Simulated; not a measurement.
**ZnSe (Stilleite): G0W0 on DFT+U starts**

Aim: G0W0 for ZnSe (Stilleite) as the U on Zn d of the start is raised.

Program: an electronic-structure code. Level of theory: G0W0 on a series of starts, plane waves, PAW. Results are calculated unless marked as measured.

**What was measured.**

- Gap 2.695 ± 0.003 eV: excitonic gap from free-exciton PL, not corrected for exciton binding; photoluminescence; 300 K; bulk crystal (Bridgman-grown crystal, polished and etched) (“Alloy Disordering Effects on the Thermal Conductivity and Energy Gap Temperature Dependence of Cd1−xZnxSe Ternary Crystals Grown by the Bridgman Method”, 2023, pmc:10253836).

## Step 1: The starting structure

It takes space group F-43m (No. 216, cubic). The conventional cell has a = 5.668 Å, b = 5.668 Å, c = 5.668 Å, α = 90.00°, β = 90.00°, γ = 90.00°. Nearest to Zn lie 4 Se at 2.45 Å. Nearest to Se lie 4 Zn at 2.45 Å. Farther neighbours and most contacts between anions are not listed.

The cell and positions come from the Crystallography Open Database and are kept as given unless a step says otherwise.

## Step 2: Start PBE

Now the one-shot GW correction: screening in the RPA, then the self-energy of the levels asked for. This step takes PAW set soft_1 files.

This step: G0W0 on PBE, plane waves, PAW; PAW set soft_1.

Input file input.yaml:

```yaml
crystal:
  lattice:
    - [0.0, 2.8338, 2.8338]
    - [2.8338, 0.0, 2.8338]
    - [2.8338, 2.8338, 0.0]
  atoms:
    - { symbol: Zn, position: [0.0, 0.0, 0.0] }
    - { symbol: Se, position: [0.25, 0.25, 0.25] }
kpoints:
  mp_grid: { grid: [6, 6, 6] }
hamiltonian:
  xc: pbe
  pseudopotentials: { kind: paw, paw: { folder: soft_1 } }
scf:
  occupations: { method: fixed }
gw:
  n_empty_bands: 189
  ecut_chi: 150.0
  qp_bands: [v2, c2]
  qp_kpoints: band_edges
  screening: { model: contour_deformation }
```

Command:

```bash
$ dft run input.yaml --threads 3 --pin off --max-ram 92160MiB --backend cuda --events-out ev --progress --plain --runs-dir out --devices 1 --max-vram 13GiB
```

Numbers of over 12 decimals in the logs are rounded to 6 here.

Log:

```text
GPUs: using 1 of 1 available (devices: 1).
Engine: dft, x86_64-unknown-linux-gnu
Pseudopotentials: kind: paw
Pseudopotential: Zn, paw, valence charge 12, recommended cutoff 420 eV (normal), soft_1/Zn.paw
Pseudopotential: Se, paw, valence charge 16, recommended cutoff 420 eV (normal), soft_1/Se.paw
Functional definition: PBE
  parameter kappa = 0.804
  parameter beta = 0.066725
  exchange = pbe_x(kappa = kappa, mu = beta*pi^2/3)
  correlation = pbe_c(beta = beta)
device memory: the entry about to start is reckoned to put 0.5 GiB on a device that reports 60.8 GiB free (of which the cap on the GPU budget leaves the run 13.0 GiB)
GPU FFT provider: cuFFT
GPU libraries: cuBLAS 13.8.2, cuFFT 12.4.0, cuSOLVER 12.3.4
Crystal: 2 atoms, lattice volume = 45.513 Å³
Basis set: ecut = 420 eV, 893 PW (Γ)
Bands: 18, of which v1, the nominal top of the filled ones, is band 14 counted from 1 (13 counted from 0)
Symmetry: 24 space group operations
Space group: F-43m (ITA 216), of the structure as read, at distance tolerance 3.6e-5 Å
k-points: 16 of 216 (time reversal used)
Non-local potential: Zn, projectors of the file, l = 0: 2, l = 1: 2, l = 2: 3, l = 3: 1
Non-local potential: Se, projectors of the file, l = 0: 2, l = 1: 2, l = 2: 3, l = 3: 1
PAW form: soft (Blöchl's): semilocal exchange-correlation on the pseudo side does not see the compensation charge
PAW one-centre angular grid: Zn, 590 points (default); XC on 64 Gauss nodes
PAW one-centre angular grid: Se, 590 points (default); XC on 64 Gauss nodes
Initial density: superposition of atomic densities (chi_scale 0.1, normalization cell, long waves kept (reshape's long-wave potential 0.00 eV rms))
Initial wavefunctions: pseudopotential atomic-orbital guess
GPU buffer pool allocated for 19683 grid points (all kernels)
GPU transforms: local potential and band sums: pruned to the plane-wave sphere, on 25×27×27
Functional: x = pbe(κ = 0.804, μ = 0.219515), c = pbe(β = 0.066725)
SCF iter   1: F=—  HF=-8789.866734 eV  |F-HF|=—  |Δ(HF+E_count)|=         —  Δρ=6.16e-2  dr2=1.05e0  ethr=3.10e-3  ⟨swp⟩=4.5  Hψ=1409  notcnv=0  defer=24
preconditioner: auto → none  [insulator: Δε(μ)=1.156 eV  Ē_g=12.789 eV  n_scr=14 (ndim 8)  ℏωp=23.4 eV  f_vac=0.060  ε∞_Penn≈4.3]
SCF iter   2: F=—  HF=-8789.623626 eV  |F-HF|=—  |Δ(HF+E_count)|=   2.43e-1  Δρ=2.56e-2  dr2=1.98e-1  ethr=3.10e-3  ⟨swp⟩=3.0  Hψ=637  notcnv=0  defer=25
SCF iter   3: F=—  HF=-8789.537760 eV  |F-HF|=—  |Δ(HF+E_count)|=   8.59e-2  Δρ=1.23e-2  dr2=3.66e-2  ethr=7.07e-4  ⟨swp⟩=2.0  Hψ=580  notcnv=0  defer=28
SCF iter   4: F=—  HF=-8789.532202 eV  |F-HF|=—  |Δ(HF+E_count)|=   5.56e-3  Δρ=2.77e-3  dr2=2.01e-3  ethr=1.31e-4  ⟨swp⟩=2.0  Hψ=582  notcnv=0  defer=26
SCF iter   5: F=—  HF=-8789.532521 eV  |F-HF|=—  |Δ(HF+E_count)|=   3.20e-4  Δρ=9.94e-4  dr2=3.00e-4  ethr=7.18e-6  ⟨swp⟩=2.2  Hψ=474  notcnv=0  defer=28
SCF iter   6: F=—  HF=-8789.532598 eV  |F-HF|=—  |Δ(HF+E_count)|=   7.68e-5  Δρ=7.77e-5  dr2=2.15e-6  ethr=1.07e-6  ⟨swp⟩=2.0  Hψ=548  notcnv=0  defer=28
SCF iter   7: F=—  HF=-8789.532596 eV  |F-HF|=—  |Δ(HF+E_count)|=   1.49e-6  Δρ=3.39e-5  dr2=4.70e-7  ethr=7.69e-9  ⟨swp⟩=2.0  Hψ=512  notcnv=0  defer=2
SCF iter   8: F=-8789.532596 eV  HF=-8789.532596 eV  |F-HF|=3.05e-8  |Δ(HF+E_count)|=   1.12e-7  Δρ=1.25e-5  dr2=3.89e-8  ethr=3.57e-10  ⟨swp⟩=3.2  Hψ=1226  notcnv=0
SCF 1 converged in 8 iterations: F = -8789.532596 eV  dr2 = 3.89e-8
[...]
device memory: the entry about to start is reckoned to put 0.6 GiB on a device that reports 59.2 GiB free (of which the cap on the GPU budget leaves the run 13.0 GiB)
NSCF: frozen V_eff on 16 k-points, pencils in batches of 32, up to order 72
[...]
device memory: the entry about to start is reckoned to put 3.3 GiB on a device that reports 58.5 GiB free (of which the cap on the GPU budget leaves the run 13.0 GiB)
NSCF: frozen V_eff on 16 k-points
G₀W₀ screening: q 1/16
[... further progress lines ...]
device memory: the entry about to start is reckoned to put 0.3 GiB on a device that reports 55.7 GiB free (of which the cap on the GPU budget leaves the run 13.0 GiB)
NSCF: frozen V_eff on 1 k-points
device memory: the entry about to start is reckoned to put 0.3 GiB on a device that reports 55.7 GiB free (of which the cap on the GPU budget leaves the run 13.0 GiB)
NSCF: frozen V_eff on 1 k-points
SCF converged after 8 iterations
Free energy (F): -8789.532596 eV
Harris-Foulkes:  -8789.532596 eV  (|F-HF|=3.05e-8)
Internal energy: -8789.532596 eV  (E = F + TS)
E sigma→0 (E₀):  -8789.532596 eV
Fermi energy:    6.544767 eV
--- Per-component energies (eV) ---
  E_band       = -388.098897
  E_kinetic    = 258.372087
  E_local      = -4840.128192  (includes V_loc(G=0)·N_el)
  E_nonlocal   = 466.004617
  E_hartree    = 2238.884218
  E_xc         = -163.575035
  E_vxc        = -141.453279  (∫ρ·V_xc dr)
  E_paw        = -4028.146788  (= ΣΔE_a)
  E_vpaw       = -608.668046  (= ΣTr[D̂ρ^β])
  E_aug_tail   = -0.000658  (compensation charges beyond the density's cutoff)
  E_ewald      = -2720.942845
  E_smearing   = -0.000000  (= −TS)
  E_closure    = 0.000000  (closes the sum)
  Σ components = -8789.532596   (vs F -8789.532596, Δ=0.00e0)
--- Band table (eV; the first three rows and the last of 16) ---
  k-point 0: bands = [... 10 lower, 0.3713, 6.5448, 6.5448, 6.5448, 7.8279, 12.3510, 12.3510, 12.3510]
  k-point 1: bands = [... 10 lower, 0.3695, 4.6398, 6.2920, 6.2920, 9.0899, 12.4158, 12.7532, 12.7532]
  k-point 2: bands = [... 10 lower, 0.3777, 2.4879, 5.8639, 5.8639, 9.2213, 13.0263, 13.0263, 14.1075]
  k-point 15: bands = [... 10 lower, 0.6421, 1.8384, 3.9204, 3.9911, 11.0144, 11.3476, 14.8108, 15.1460]
--- G₀W₀: contour deformation, 7 samples at zero and on the imaginary axis and 3 off it, 216 q-points, 189 empty bands' worth ---
  eigenvalues of the whole cell's RPA ε∞ on this k-mesh (on a slab, of 1 + 4πα/V) = 8.5312, 8.5312, 8.5312; static W/v taken at q = 0 is 0.117217
  bands read: the sum over 203 bands ends inside a degenerate multiplet in 3 slots, whose members it reads at an even weight; the widest, k=1: bands 203 to 204 (counted from 1) at 1/2 each
  gw.qp_kpoints: band_edges: 9 of 16 stored k-points solved, in 1 pass; an edge of the gap read off the rows below is read off those points alone
    valence top: of the k-points left out ik 7 came nearest to being solved in a further pass, in band 14 (counted from 1, as in the quasiparticle table): it holds the edge there only if its correction is more favourable than any solved in that band by at least 0.900 eV; those differ by 0.087 eV
    conduction bottom: of the k-points left out ik 10 came nearest to being solved in a further pass, in band 15 (counted from 1, as in the quasiparticle table): it holds the edge there only if its correction is more favourable than any solved in that band by at least 1.890 eV; those differ by 0.381 eV
    ik  band        ε_KS         Σx   Σc(E_QP)       V_xc       Z   E_QP_lin       E_QP  E_QP is
     0    13      6.5448   -21.8076     2.0988   -18.8852  0.7633     5.6991     5.7212  root
     0    14      6.5448   -21.8076     2.0988   -18.8852  0.7633     5.6991     5.7212  root
     0    15      7.8279    -9.8091    -3.7478   -13.8307  0.7916     8.1032     8.1018  root
     0    16     12.3510    -6.9755    -4.4315   -11.6489  0.7730    12.5943    12.5929  root
     1    13      6.2920   -21.3509     2.1371   -18.3763  0.7619     5.4310     5.4546  root
     1    14      6.2920   -21.3509     2.1371   -18.3763  0.7619     5.4310     5.4546  root
     1    15      9.0899   -10.0160    -3.8209   -14.0974  0.7843     9.3517     9.3504  root
     1    16     12.4158    -7.6970    -4.4076   -12.3082  0.7704    12.6206    12.6195  root
     2    13      5.8639   -20.6601     2.2203   -17.5790  0.7590     4.9768     5.0031  root
     2    14      5.8639   -20.6601     2.2203   -17.5790  0.7590     4.9768     5.0031  root
     2    15      9.2213    -8.8948    -3.9754   -13.1609  0.7871     9.5138     9.5121  root
     2    16     13.0263    -7.1897    -4.5183   -11.9318  0.7644    13.2513    13.2501  root
     3    13      5.6760   -20.3480     2.2527   -17.2255  0.7576     4.7787     4.8062  root
     3    14      5.6760   -20.3480     2.2527   -17.2255  0.7576     4.7787     4.8062  root
[...]
9    16     10.4590    -8.9547    -4.0341   -13.2166  0.7796    10.6878    10.6866  root
    12    13      4.3580   -18.3308     2.5090   -14.9110  0.7442     3.4114     3.4471  root
    12    14      4.3580   -18.3308     2.5090   -14.9110  0.7442     3.4114     3.4471  root
    12    15      9.5320    -7.0757    -3.5961   -10.6440  0.7954     9.5042     9.5042  root
    12    16     10.0068    -9.0050    -3.8442   -13.0760  0.7847    10.2347    10.2335  root
```

Wall time 26 s (1 × NVIDIA H100 80GB HBM3 (shared by 6 runs) with 3 threads of AMD EPYC 7R13 (Zen 3), shared host); peak memory 1.2 GiB; 32 s of CPU time.

Numbers from this step:

* bands summed: 203
* RPA ε∞ on this mesh (eigenvalues): 8.531, 8.531, 8.531
* plane waves in the screening matrix: 181
* q-points in the mesh: 216
* G0W0 gap on the mesh: 2.381 eV
* k of the valence top: 0, 0, 0
* k of the conduction bottom: 0, 0, 0
* starting gap on the mesh: 1.283 eV
* Z at the valence top: 0.7633
* Z at the conduction bottom: 0.7916
* least direct G0W0 gap on the computed points: 2.381 eV

The gap on the mesh goes from 1.28 eV to 2.38 eV, a correction of +1.10 eV. Between the two edge states, bare exchange in place of the xc potential would open the gap by 6.94 eV, and correlation takes back 5.85 eV.

## Step 3: Start PBE+U(Zn-d,2)

A Hubbard term shifts the chosen shell in the start, and with it the screening and the orbitals.

This step: G0W0 on PBE+U, plane waves, PAW; PAW set soft_1.

Changes to input.yaml since step 2:

```diff
@@ -12,2 +12,5 @@
   xc: pbe
+  hubbard:
+    projectors: ortho-atomic
+    sites: [{ species: Zn, l: d, u_eff: 2.0 }]
   pseudopotentials: { kind: paw, paw: { folder: soft_1 } }
```

Log:

```text
GPUs: using 1 of 1 available (devices: 1).
[...]
GPU FFT provider: cuFFT
GPU libraries: cuBLAS 13.8.2, cuFFT 12.4.0, cuSOLVER 12.3.4
Crystal: 2 atoms, lattice volume = 45.513 Å³
Basis set: ecut = 420 eV, 893 PW (Γ)
Bands: 18, of which v1, the nominal top of the filled ones, is band 14 counted from 1 (13 counted from 0)
[... 1 set-up line left out ...]
[...]
k-points: 16 of 216 (time reversal used)
[...]
GPU buffer pool allocated for 19683 grid points (all kernels)
[...]
SCF iter   1: F=—  HF=-8789.858219 eV  |F-HF|=—  |Δ(HF+E_count)|=         —  Δρ=6.15e-2  dr2=1.05e0  ethr=3.10e-3  ⟨swp⟩=4.5  Hψ=1409  notcnv=0  defer=24
[...]
SCF iter   8: F=-8789.518144 eV  HF=-8789.518144 eV  |F-HF|=2.42e-8  |Δ(HF+E_count)|=   5.88e-8  Δρ=1.08e-5  dr2=2.94e-8  ethr=3.57e-10  ⟨swp⟩=4.0  Hψ=1064  notcnv=0
SCF 1 converged in 8 iterations: F = -8789.518144 eV  dr2 = 2.94e-8
[...]
Occupation matrices written to <dir>
[...]
0    13      6.5017   -21.1925     1.9693   -18.4271  0.7656     5.6875     5.7057  root
     0    14      6.5017   -21.1925     1.9693   -18.4271  0.7656     5.6875     5.7057  root
     0    15      7.8328    -9.7970    -3.7441   -13.8224  0.7934     8.1156     8.1142  root
     0    16     12.3553    -6.9682    -4.4247   -11.6445  0.7750    12.6084    12.6069  root
     1    13      6.2508   -20.7510     2.0098   -17.9300  0.7641     5.4201     5.4396  root
     1    14      6.2508   -20.7510     2.0098   -17.9300  0.7641     5.4201     5.4396  root
     1    15      9.0931    -9.9893    -3.8215   -14.0807  0.7861     9.3644     9.3630  root
     1    16     12.4177    -7.6661    -4.4051   -12.2849  0.7724    12.6325    12.6313  root
[...]
12    13      4.3383   -17.9602     2.4205   -14.6369  0.7462     3.4041     3.4355  root
    12    14      4.3383   -17.9602     2.4205   -14.6369  0.7462     3.4041     3.4355  root
    12    15      9.5322    -6.9933    -3.6044   -10.5752  0.7973     9.5098     9.5097  root
    12    16     10.0077    -8.9139    -3.8544   -13.0056  0.7866    10.2462    10.2451  root
[key lines of the parts left out:]
SCF converged after 8 iterations
Free energy (F): -8789.518144 eV
Fermi energy:    6.501679 eV
```

Run time: 24 s. Hardware: 1 × NVIDIA H100 80GB HBM3 (shared by 6 runs) with 3 threads; peak memory 1.2 GiB.

Numbers from this step:

- bands summed: 203
- RPA ε∞ on this mesh (eigenvalues): 8.304, 8.304, 8.304
- plane waves in the screening matrix: 181
- q-points in the mesh: 216
- G0W0 gap on the mesh: 2.409 eV
- k of the valence top: 0, 0, 0
- k of the conduction bottom: 0, 0, 0
- starting gap on the mesh: 1.331 eV
- Z at the valence top: 0.7656
- Z at the conduction bottom: 0.7934
- least direct G0W0 gap on the computed points: 2.409 eV

Against the run with 6×6×6 mesh, 189 empty bands, screening to 150 eV, PAW set soft_1 files on PBE, the gap moves by +0.03 eV, while the start moved by +0.05 eV.

## Step 4: Start PBE+U(Zn-d,3)

Changes to input.yaml since step 3:

```diff
@@ -14,3 +14,3 @@
     projectors: ortho-atomic
-    sites: [{ species: Zn, l: d, u_eff: 2.0 }]
+    sites: [{ species: Zn, l: d, u_eff: 3.0 }]
   pseudopotentials: { kind: paw, paw: { folder: soft_1 } }
```

Log:

```text
GPUs: using 1 of 1 available (devices: 1).
[...]
GPU FFT provider: cuFFT
GPU libraries: cuBLAS 13.8.2, cuFFT 12.4.0, cuSOLVER 12.3.4
Crystal: 2 atoms, lattice volume = 45.513 Å³
Basis set: ecut = 420 eV, 893 PW (Γ)
Bands: 18, of which v1, the nominal top of the filled ones, is band 14 counted from 1 (13 counted from 0)
[... 1 set-up line left out ...]
[...]
k-points: 16 of 216 (time reversal used)
[...]
1    16     12.4185    -7.6525    -4.4040   -12.2745  0.7731    12.6376    12.6365  root
[...]
12    13      4.3310   -17.8368     2.3914   -14.5437  0.7470     3.3990     3.4293  root
    12    14      4.3310   -17.8368     2.3914   -14.5437  0.7470     3.3990     3.4293  root
    12    15      9.5323    -6.9576    -3.6079   -10.5452  0.7981     9.5121     9.5121  root
    12    16     10.0081    -8.8744    -3.8585   -12.9749  0.7874    10.2512    10.2501  root
[key lines of the parts left out:]
SCF converged after 8 iterations
Free energy (F): -8789.511543 eV
Fermi energy:    6.483802 eV
```

Elapsed: 27 s, on 1 × NVIDIA H100 80GB HBM3 (shared by 6 runs) with 3 threads; peak memory 1.2 GiB; 28 s of CPU time.

Numbers from this step:

- bands summed: 203
- RPA ε∞ on this mesh (eigenvalues): 8.212, 8.212, 8.212
- plane waves in the screening matrix: 181
- G0W0 gap on the mesh: 2.423 eV
- k of the valence top: 0, 0, 0
- k of the conduction bottom: 0, 0, 0
- starting gap on the mesh: 1.351 eV
- least direct G0W0 gap on the computed points: 2.423 eV

Against the run with 6×6×6 mesh, 189 empty bands, screening to 150 eV, PAW set soft_1 files on PBE+U(Zn-d,2), the gap moves by +0.015 eV, while the start moved by +0.02 eV.

## Step 5: Start PBE+U(Zn-d,5)

Changes to input.yaml since step 4:

```diff
@@ -14,3 +14,3 @@
     projectors: ortho-atomic
-    sites: [{ species: Zn, l: d, u_eff: 3.0 }]
+    sites: [{ species: Zn, l: d, u_eff: 5.0 }]
   pseudopotentials: { kind: paw, paw: { folder: soft_1 } }
```

Log:

```text
GPUs: using 1 of 1 available (devices: 1).
[...]
GPU FFT provider: cuFFT
GPU libraries: cuBLAS 13.8.2, cuFFT 12.4.0, cuSOLVER 12.3.4
Crystal: 2 atoms, lattice volume = 45.513 Å³
Basis set: ecut = 420 eV, 893 PW (Γ)
Bands: 18, of which v1, the nominal top of the filled ones, is band 14 counted from 1 (13 counted from 0)
[... 1 set-up line left out ...]
[...]
k-points: 16 of 216 (time reversal used)
[...]
1    16     12.4200    -7.6281    -4.4019   -12.2557  0.7745    12.6470    12.6457  root
[...]
12    13      4.3198   -17.6611     2.3500   -14.4083  0.7483     3.3883     3.4170  root
    12    14      4.3198   -17.6611     2.3500   -14.4083  0.7483     3.3883     3.4170  root
    12    15      9.5325    -6.8950    -3.6138   -10.4923  0.7994     9.5160     9.5160  root
    12    16     10.0090    -8.8053    -3.8653   -12.9205  0.7887    10.2601    10.2589  root
[key lines of the parts left out:]
SCF converged after 8 iterations
Free energy (F): -8789.499404 eV
Fermi energy:    6.453594 eV
```

Wall time 17 s (1 × NVIDIA H100 80GB HBM3 (shared by 6 runs) with 3 threads); peak memory 1.2 GiB; 15 s of CPU time.

Numbers from this step:

```
bands summed                                 : 203
RPA ε∞ on this mesh (eigenvalues)            : 8.061, 8.061, 8.061
plane waves in the screening matrix          : 181
G0W0 gap on the mesh                         : 2.452 eV
k of the valence top                         : 0, 0, 0
k of the conduction bottom                   : 0, 0, 0
starting gap on the mesh                     : 1.386 eV
least direct G0W0 gap on the computed points : 2.452 eV
```

Against the run with 6×6×6 mesh, 189 empty bands, screening to 150 eV, PAW set soft_1 files on PBE+U(Zn-d,3), the gap moves by +0.03 eV, while the start moved by +0.03 eV.

## Step 6: The series

All with 6×6×6 mesh, 189 empty bands, screening to 150 eV, PAW set soft_1 files. Times are wall times on 1 × NVIDIA H100 80GB HBM3 (shared by 6 runs) with 3 threads of AMD EPYC 7R13 (Zen 3), shared host, good to a factor of about two.

```tsv
U on Zn d (eV)	starting gap (eV)	G0W0 gap (eV)	shift (eV)	mean RPA ε∞	time
0	1.28	2.38	+1.10	8.53	26 s
2	1.33	2.41	+1.08	8.30	24 s
3	1.35	2.42	+1.07	8.21	27 s
5	1.39	2.45	+1.07	8.06	17 s
```

## Step 7: Results

```yaml
pbe: start 1.28 eV, G0W0 2.38 eV
pbe_u_zn_d_2: start 1.33 eV, G0W0 2.41 eV
pbe_u_zn_d_3: start 1.35 eV, G0W0 2.42 eV
pbe_u_zn_d_5: start 1.39 eV, G0W0 2.45 eV
known_limits: not at the basis limit; no spin-orbit coupling
```

What this shows: From 0 to 5 eV the starting gap changes by +0.10 eV and the G0W0 gap by +0.07 eV, while the mean ε∞ goes from 8.53 to 8.06. The correction stays positive over the whole series, so no start here reproduces itself. Against experiment, by G0W0@PBE: the direct gap of 2.38 eV lies −0.31 eV from the measured 2.695 ± 0.003 eV (exciton, 300 K, 2023). An exciton line or allowed optical edge lies below the quasiparticle gap by the binding energy; a forbidden edge can push the onset above it. The fundamental gap at the top of the series is 2.45 eV. These are gaps on a coarse mesh. The calculation has static nuclei and no excitons; a measured gap holds zero-point and thermal motion, which mostly lowers it. Against the values above the computed gap that would widen the miss. Too strong a screening could explain it: the start's gap is only 1.28 eV, and one shot does not repair that. Bands and cutoff are finite, so the gap is not at the basis limit. The miss can reach some tenths of an eV and take either sign; the mesh is an error of its own. The many-body steps are scalar-relativistic: spin-orbit coupling is not in them.

[Paths, hosts, dates, memory and timing lines, banners, echoed tables and standing remarks are left out of the program output.]

[Logs are printed without paths, hosts, clocks, repeated set-up lines and the standing remarks that a program may print on its own settings, such as how far it seeks lower states.]

[Runs of the session that timed out or met a known fault of the program may be left out.]

[Cells called generated may have been cut or substituted from an entry of the Crystallography Open Database or the Materials Project.]

[Hosts, paths, dates, database ids (printed as entryN), source tags and the programs' standing remarks are cut or masked in the printed files.]
